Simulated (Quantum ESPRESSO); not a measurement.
# Bands by layer and vacuum level of the (100) face of bcc Ba (6-atom slab), part 3 of 7

Aim: the bands that angle-resolved photoemission would see on the (100) face of bcc Ba (6-atom slab), and the vacuum level. Spin–orbit coupling is left out of the bands unless a step names it.

Quantum ESPRESSO 7.5; DFT, PBEsol, plane waves, ultrasoft GBRV pseudopotentials, scalar-relativistic.

So far. Step 2 (The crystal that the slab is cut from): The run ends at a pressure of -0.59 GPa.

### 4. Self-consistent run

The self-consistent run comes first.

File scf.in:

```
&control
  calculation = 'scf'
  prefix = 'pes'
  outdir = './tmp'
  pseudo_dir = './pp'
  tprnfor = .true.
/
&system
  ibrav = 0
  nat = 6
  ntyp = 1
  ecutwfc = 40.0
  ecutrho = 200.0
  occupations = 'smearing'
  nbnd = 51
  smearing = 'fd'
  degauss = 0.00367
/
&electrons
  conv_thr = 3.6e-08
  mixing_beta = 0.3
  electron_maxstep = 120
  mixing_mode = 'local-TF'
/
ATOMIC_SPECIES
Ba 137.3270 ba_pbesol_v1.uspp.F.UPF
CELL_PARAMETERS angstrom
 5.012999940 0.000000000 0.000000000
 0.000000000 5.012999940 0.000000000
 0.000000000 0.000000000 28.532501800
ATOMIC_POSITIONS crystal
Ba 1.000000000 1.000000000 0.709251690
Ba 0.500000000 0.500000000 0.622519590
Ba 1.000000000 1.000000000 0.543923600
Ba 0.500000000 0.500000000 0.456076400
Ba 1.000000000 1.000000000 0.377480410
Ba 0.500000000 0.500000000 0.290748310
K_POINTS automatic
8 8 1 0 0 0
```

Launch:

```console
> OMP_NUM_THREADS=1 mpirun -n 4 pw.x -nk 4 -in scf.in > scf.out
```

What it wrote:

```text
[banner, memory and clock lines left out]
Program PWSCF v.7.5 starts

          URL

     Message from routine setup:
     using ibrav=0 with symmetry is DISCOURAGED, use correct ibrav instead

     G-vector sticks info

     bravais-lattice index     =            0
     lattice parameter (alat)  =       9.4732  a.u.
     unit-cell volume          =    4838.7352 (a.u.)^3
     number of atoms/cell      =            6
     number of atomic types    =            1
     number of electrons       =        60.00
     number of Kohn-Sham states=           51
     kinetic-energy cutoff     =      40.0000  Ry
     charge density cutoff     =     200.0000  Ry
     scf convergence threshold =      3.6E-08
     mixing beta               =       0.3000
     number of iterations used =            8  local-TF  mixing
     Exchange-correlation= SLA  PW   PSX  PSC
                           (   1   4  10   8   0   0   0)

     celldm(1)=   9.473197  celldm(2)=   0.000000  celldm(3)=   0.000000
     celldm(4)=   0.000000  celldm(5)=   0.000000  celldm(6)=   0.000000

     crystal axes: (cart. coord. in units of alat)
               a(1) = (   1.000000   0.000000   0.000000 )
               a(2) = (   0.000000   1.000000   0.000000 )
               a(3) = (   0.000000   0.000000   5.691702 )

     reciprocal axes: (cart. coord. in units 2 pi/alat)
               b(1) = (  1.000000  0.000000  0.000000 )
               b(2) = (  0.000000  1.000000  0.000000 )
               b(3) = (  0.000000  0.000000  0.175694 )

     PseudoPot. # 1 for Ba read from file:
     ./pp/ba_pbesol_v1.uspp.F.UPF
     Pseudo is Ultrasoft + core correction, Zval = 10.0
     Generated by new atomic code, or converted to UPF format
     Using radial grid of  907 points,  7 beta functions with:
                l(1) =   0
                l(2) =   0
                l(3) =   1
                l(4) =   1
                l(5) =   2
                l(6) =   2
                l(7) =   3
     Q(r) pseudized with  6 coefficients,  rinner =    1.700   1.700   1.700
                                                       1.700   1.700   1.700
                                                       1.700

     atomic species   valence    mass     pseudopotential
     Ba               10.00   137.32700     Ba( 1.00)

     16 Sym. Ops., with inversion, found ( 8 have fractional translation)

   Cartesian axes

     site n.     atom                  positions (alat units)
         1        Ba     tau(   1) = (   1.0000000   1.0000000   4.0368493  )
         2        Ba     tau(   2) = (   0.5000000   0.5000000   3.5431960  )
         3        Ba     tau(   3) = (   1.0000000   1.0000000   3.0958510  )
         4        Ba     tau(   4) = (   0.5000000   0.5000000   2.5958510  )
         5        Ba     tau(   5) = (   1.0000000   1.0000000   2.1485060  )
         6        Ba     tau(   6) = (   0.5000000   0.5000000   1.6548527  )

     number of k points=    15  Fermi-Dirac smearing, width (Ry)=  0.0037
                       cart. coord. in units 2pi/alat
        k(    1) = (   0.0000000   0.0000000   0.0000000), wk =   0.0312500
        k(    2) = (   0.0000000   0.1250000   0.0000000), wk =   0.1250000
        k(    3) = (   0.0000000   0.2500000   0.0000000), wk =   0.1250000
        k(    4) = (   0.0000000   0.3750000   0.0000000), wk =   0.1250000
        k(    5) = (   0.0000000  -0.5000000   0.0000000), wk =   0.0625000
        k(    6) = (   0.1250000   0.1250000   0.0000000), wk =   0.1250000
        k(    7) = (   0.1250000   0.2500000   0.0000000), wk =   0.2500000
        k(    8) = (   0.1250000   0.3750000   0.0000000), wk =   0.2500000
        k(    9) = (   0.1250000  -0.5000000   0.0000000), wk =   0.1250000
        k(   10) = (   0.2500000   0.2500000   0.0000000), wk =   0.1250000
        k(   11) = (   0.2500000   0.3750000   0.0000000), wk =   0.2500000
        k(   12) = (   0.2500000  -0.5000000   0.0000000), wk =   0.1250000
        k(   13) = (   0.3750000   0.3750000   0.0000000), wk =   0.1250000
        k(   14) = (   0.3750000  -0.5000000   0.0000000), wk =   0.1250000
        k(   15) = (  -0.5000000  -0.5000000   0.0000000), wk =   0.0312500

     Dense  grid:   231307 G-vectors     FFT dimensions: (  48,  48, 243)

     Smooth grid:   165153 G-vectors     FFT dimensions: (  40,  40, 225)

     Initial potential from superposition of free atoms

     starting charge      59.9171, renormalised to      60.0000

     negative rho (up, down):  5.756E-01 0.000E+00
     Starting wfcs are   78 randomized atomic wfcs

     per-process dynamical memory:   229.1 Mb

     Self-consistent Calculation

     iteration #  1     ecut=    40.00 Ry     beta= 0.30
     Davidson diagonalization with overlap
     ethr =  1.00E-02,  avg # of iterations =  2.0

     negative rho (up, down):  5.642E-01 0.000E+00

     total energy              =    -421.01943723 Ry
     estimated scf accuracy    <       1.36891750 Ry

     iteration #  2     ecut=    40.00 Ry     beta= 0.30
     Davidson diagonalization with overlap
     ethr =  2.28E-03,  avg # of iterations =  1.0

     negative rho (up, down):  5.237E-01 0.000E+00

     total energy              =    -420.92093325 Ry
     estimated scf accuracy    <       0.92229837 Ry

     iteration #  3     ecut=    40.00 Ry     beta= 0.30
     Davidson diagonalization with overlap
     ethr =  1.54E-03,  avg # of iterations =  1.0

     negative rho (up, down):  5.339E-01 0.000E+00

     total energy              =    -420.95593918 Ry
     estimated scf accuracy    <       0.07795512 Ry

     iteration #  4     ecut=    40.00 Ry     beta= 0.30
     Davidson diagonalization with overlap
     ethr =  1.30E-04,  avg # of iterations =  6.9

     negative rho (up, down):  5.361E-01 0.000E+00

     total energy              =    -420.94752300 Ry
     estimated scf accuracy    <       0.05324154 Ry

     iteration #  5     ecut=    40.00 Ry     beta= 0.30
     Davidson diagonalization with overlap
     ethr =  8.87E-05,  avg # of iterations =  4.4

     negative rho (up, down):  5.406E-01 0.000E+00

     total energy              =    -420.94972490 Ry
     estimated scf accuracy    <       0.01704916 Ry

     iteration #  6     ecut=    40.00 Ry     beta= 0.30
     Davidson diagonalization with overlap
     ethr =  2.84E-05,  avg # of iterations =  5.3

     negative rho (up, down):  5.398E-01 0.000E+00

     total energy              =    -420.94832353 Ry
     estimated scf accuracy    <       0.01800285 Ry

     iteration #  7     ecut=    40.00 Ry     beta= 0.30
     Davidson diagonalization with overlap
     ethr =  2.84E-05,  avg # of iterations =  5.9

     negative rho (up, down):  5.374E-01 0.000E+00

     total energy              =    -420.94691768 Ry
     estimated scf accuracy    <       0.00691360 Ry

     iteration #  8     ecut=    40.00 Ry     beta= 0.30
     Davidson diagonalization with overlap
     ethr =  1.15E-05,  avg # of iterations =  7.3

     negative rho (up, down):  5.430E-01 0.000E+00

     total energy              =    -420.94707095 Ry
     estimated scf accuracy    <       0.00968820 Ry

     iteration #  9     ecut=    40.00 Ry     beta= 0.30
     Davidson diagonalization with overlap
     ethr =  1.15E-05,  avg # of iterations =  2.0

     negative rho (up, down):  5.423E-01 0.000E+00

     total energy              =    -420.94795506 Ry
     estimated scf accuracy    <       0.00190131 Ry

     iteration # 10     ecut=    40.00 Ry     beta= 0.30
     Davidson diagonalization with overlap
     ethr =  3.17E-06,  avg # of iterations =  7.1

     negative rho (up, down):  5.444E-01 0.000E+00

     total energy              =    -420.94713108 Ry
     estimated scf accuracy    <       0.00679840 Ry

     iteration # 11     ecut=    40.00 Ry     beta= 0.30
     Davidson diagonalization with overlap
     ethr =  3.17E-06,  avg # of iterations =  9.1

     negative rho (up, down):  5.420E-01 0.000E+00

     total energy              =    -420.94772157 Ry
     estimated scf accuracy    <       0.00062616 Ry

     iteration # 12     ecut=    40.00 Ry     beta= 0.30
     Davidson diagonalization with overlap
     ethr =  1.04E-06,  avg # of iterations =  6.6

     negative rho (up, down):  5.373E-01 0.000E+00

     total energy              =    -420.94782478 Ry
     estimated scf accuracy    <       0.00007021 Ry

     iteration # 13     ecut=    40.00 Ry     beta= 0.30
     Davidson diagonalization with overlap
     ethr =  1.17E-07,  avg # of iterations =  7.8

     negative rho (up, down):  5.380E-01 0.000E+00

     total energy              =    -420.94783600 Ry
     estimated scf accuracy    <       0.00006123 Ry

     iteration # 14     ecut=    40.00 Ry     beta= 0.30
     Davidson diagonalization with overlap
     ethr =  1.02E-07,  avg # of iterations =  1.4

     negative rho (up, down):  5.377E-01 0.000E+00

     total energy              =    -420.94784117 Ry
     estimated scf accuracy    <       0.00000960 Ry

     iteration # 15     ecut=    40.00 Ry     beta= 0.30
     Davidson diagonalization with overlap
     ethr =  1.60E-08,  avg # of iterations =  3.8

     negative rho (up, down):  5.377E-01 0.000E+00

     total energy              =    -420.94784279 Ry
     estimated scf accuracy    <       0.00000041 Ry

     iteration # 16     ecut=    40.00 Ry     beta= 0.30
     Davidson diagonalization with overlap
     ethr =  6.86E-10,  avg # of iterations =  4.1

     negative rho (up, down):  5.377E-01 0.000E+00

     total energy              =    -420.94784301 Ry
     estimated scf accuracy    <       0.00000007 Ry

     iteration # 17     ecut=    40.00 Ry     beta= 0.30
     Davidson diagonalization with overlap
     ethr =  1.15E-10,  avg # of iterations =  1.8

     negative rho (up, down):  5.377E-01 0.000E+00

     End of self-consistent calculation

          k = 0.0000 0.0000 0.0000 ( 20745 PWs)   bands (ev):

   -27.4857 -27.4857 -26.7421 -26.7134 -26.6674 -26.6579 -12.6623 -12.6617
   -12.5601 -12.5601 -12.5600 -12.5600 -12.0025 -12.0025 -11.9837 -11.9767
   -11.9018 -11.9018 -11.8621 -11.7260 -11.7260 -11.7056 -11.6642 -11.6642
    -0.6168  -0.1525   0.5561   1.2638   1.4458   1.5959   1.7264   1.7433
     2.3347   2.7223   2.7851   2.9545   3.6014   3.6014   3.6594   3.6594
     3.7291   3.9135   3.9135   3.9775   4.0076   4.0076   4.0611   4.1670
     4.5003   4.6403   4.6403

          k = 0.0000 0.1250 0.0000 ( 20721 PWs)   bands (ev):

   -27.4853 -27.4853 -26.7387 -26.7116 -26.6685 -26.6604 -12.6628 -12.6621
   -12.5728 -12.5727 -12.5579 -12.5578 -12.0407 -12.0020 -11.9899 -11.9509
   -11.9360 -11.8954 -11.8130 -11.7604 -11.7323 -11.6796 -11.6771 -11.6767
    -0.4720  -0.0280   0.6438   1.3150   1.5355   1.6721   1.7252   1.8646
     2.3486   2.7160   2.8146   2.9188   3.3127   3.4059   3.4547   3.6128
     3.6144   3.7455   3.8300   3.9395   4.0906   4.1982   4.2879   4.3304
     4.4731   4.4800   4.6862

          k = 0.0000 0.2500 0.0000 ( 20679 PWs)   bands (ev):

   -27.4842 -27.4842 -26.7295 -26.7068 -26.6718 -26.6674 -12.6644 -12.6634
   -12.6030 -12.6028 -12.5525 -12.5525 -12.0848 -12.0572 -11.9541 -11.9490
   -11.9435 -11.8770 -11.7786 -11.7688 -11.7503 -11.7124 -11.7058 -11.6607
    -0.0647   0.3132   0.8521   1.3574   1.6597   1.7042   1.8705   2.1626
[...]
4.5596   4.5969   4.7399

          k = 0.0000 0.3750 0.0000 ( 20669 PWs)   bands (ev):

[...]
4.6841   4.8891   4.9411

          k = 0.0000-0.5000 0.0000 ( 20592 PWs)   bands (ev):

[...]
4.8415   4.8415   5.0677

          k = 0.1250 0.1250 0.0000 ( 20747 PWs)   bands (ev):

[...]
4.5390   4.6160   4.8922

          k = 0.1250 0.2500 0.0000 ( 20695 PWs)   bands (ev):

[...]
4.6293   4.7287   4.8240

          k = 0.1250 0.3750 0.0000 ( 20652 PWs)   bands (ev):

[...]
4.8749   4.9218   5.0856

          k = 0.1250-0.5000 0.0000 ( 20624 PWs)   bands (ev):

[...]
5.0689   5.0690   5.2133

          k = 0.2500 0.2500 0.0000 ( 20687 PWs)   bands (ev):

[...]
5.0249   5.0738   5.1701

          k = 0.2500 0.3750 0.0000 ( 20658 PWs)   bands (ev):

[...]
5.2490   5.2637   5.2701

          k = 0.2500-0.5000 0.0000 ( 20668 PWs)   bands (ev):

[...]
5.3162   5.3176   5.3900

          k = 0.3750 0.3750 0.0000 ( 20668 PWs)   bands (ev):

[...]
5.3881   5.4325   5.6089

          k = 0.3750-0.5000 0.0000 ( 20646 PWs)   bands (ev):

[...]
2.5225   2.5225   2.7180   2.7180   2.8581   2.8581   2.9074   2.9074
     3.3549   3.3549   3.5392   3.5392   4.2391   4.2391   5.0294   5.0294
     5.3869   5.3870   5.5519

          k =-0.5000-0.5000 0.0000 ( 20612 PWs)   bands (ev):

   -27.4800 -27.4800 -26.7012 -26.7012 -26.6780 -26.6780 -12.6410 -12.6410
   -12.6381 -12.6381 -12.6378 -12.6378 -12.1418 -12.1418 -12.0050 -12.0050
   -11.9101 -11.9101 -11.8335 -11.8335 -11.7625 -11.7625 -11.6670 -11.6670
     1.2466   1.2466   1.7435   1.7435   2.3576   2.3576   2.3924   2.3924
     2.5010   2.5010   2.7409   2.7409   2.8082   2.8082   3.0442   3.0442
     3.5982   3.5982   3.6325   3.6325   4.3002   4.3002   5.1814   5.1814
     5.4700   5.4701   5.5711

     the Fermi energy is     1.9779 ev

!    total energy              =    -420.94784309 Ry
     estimated scf accuracy    <       0.00000002 Ry
     smearing contrib. (-TS)   =      -0.00392296 Ry
     internal energy E=F+TS    =    -420.94392013 Ry

     The total energy is F=E-TS. E is the sum of the following terms:
     one-electron contribution =   -1222.83779161 Ry
     hartree contribution      =     615.62344610 Ry
     xc contribution           =    -164.74520198 Ry
     ewald contribution        =     351.01562737 Ry

     convergence has been achieved in  17 iterations

     negative rho (up, down):  5.377E-01 0.000E+00

     Forces acting on atoms (cartesian axes, Ry/au):

     atom    1 type  1   force =     0.00000000    0.00000000    0.00005238
     atom    2 type  1   force =     0.00000000    0.00000000    0.00092830
     atom    3 type  1   force =     0.00000000    0.00000000   -0.00300883
     atom    4 type  1   force =     0.00000000    0.00000000    0.00300883
     atom    5 type  1   force =     0.00000000    0.00000000   -0.00092830
     atom    6 type  1   force =     0.00000000    0.00000000   -0.00005238

     Total force =     0.004454     Total SCF correction =     0.000099

     XML data file, charge density, pseudopotentials, collected wavefunctions

                                        0.00s GPU  (     376 calls)
```

The job ended after 3 min (4 MPI ranks of Arm Neoverse V1, shared host; 12 min of CPU time).

Numbers from this step:

```yaml
free_energy: -5727.2872 eV
fermi_energy: 1.978 eV
```

### 5. Planar potential and vacuum level

pp.x writes the bare plus Hartree potential and average.x takes its planar mean, whose flat part in the vacuum is the vacuum level.

File pp.in:

```
&inputpp
  prefix = 'pes'
  outdir = './tmp'
  filplot = 'v.dat'
  plot_num = 11
/
```

File average.in:

```
1
v.dat
1.0
400
3
3.779
```

Launch:

```console
> OMP_NUM_THREADS=1 pp.x -in pp.in > pp.out
> OMP_NUM_THREADS=1 average.x < average.in > average.out
```

What it wrote:

```text
[banner, memory and clock lines left out]
Program POST-PROC v.7.5 starts

          URL

     ./tmp/pes.save/

     IMPORTANT: XC functional enforced from input :
     Exchange-correlation= PBESOL
                           (   1   4  10   8   0   0   0)
     Any further DFT definition will be discarded
     Please, verify this is what you really want

     G-vector sticks info

     negative rho (up, down):  5.377E-01 0.000E+00

     Calling punch_plot, plot_num =  11
     Writing data to file  v.dat
     Message from routine chdens:
     namelist plot not found or invalid, exiting
```

It took 3.8 s on 1 MPI rank.

This step gave:

* work function, upper face: 2.413 eV
* work function, lower face: 2.413 eV

The planar mean, electrostatic potential oscillates, so the rows of the table below give means over windows of 2.35 Å about each position, cut where the curve ends. Its maxima inside the range that stand out by 2 % of the span (Å: eV): 9.6: -0.560, 11.9: -1.39, 14.3: -0.314, 16.6: -1.39, 19.0: -0.560. Its minima: 8.3: -3.67, 10.8: -3.18, 12.9: -3.32, 15.6: -3.32, 17.7: -3.18, 20.3: -3.67.

From the Fermi level. Planar mean, electrostatic potential against z; means over each step:

| z (Å) | planar mean, electrostatic potential (eV) |
| --- | --- |
| 1.18 | 2.41 |
| 3.53 | 2.40 |
| 5.88 | 1.93 |
| 8.23 | -2.27 |
| 10.58 | -2.15 |
| 12.93 | -2.31 |
| 15.28 | -2.16 |
| 17.63 | -2.27 |
| 19.98 | -2.34 |
| 22.33 | 1.57 |
| 24.68 | 2.40 |
| 27.03 | 2.41 |

(Continued in part 4 of 7.)

[Logs are printed without paths, hosts, clocks, repeated set-up lines and the standing remarks that a program may print on its own settings, such as how far it seeks lower states.]

[Hosts, paths, dates, database ids (printed as entryN), source tags and the programs' standing remarks are cut or masked in the printed files.]

[Maps of the electrostatic potential energy from the unnamed code leave out the sawtooth potential of an applied field or a dipole correction, so their vacuum need not be flat; work functions include it.]
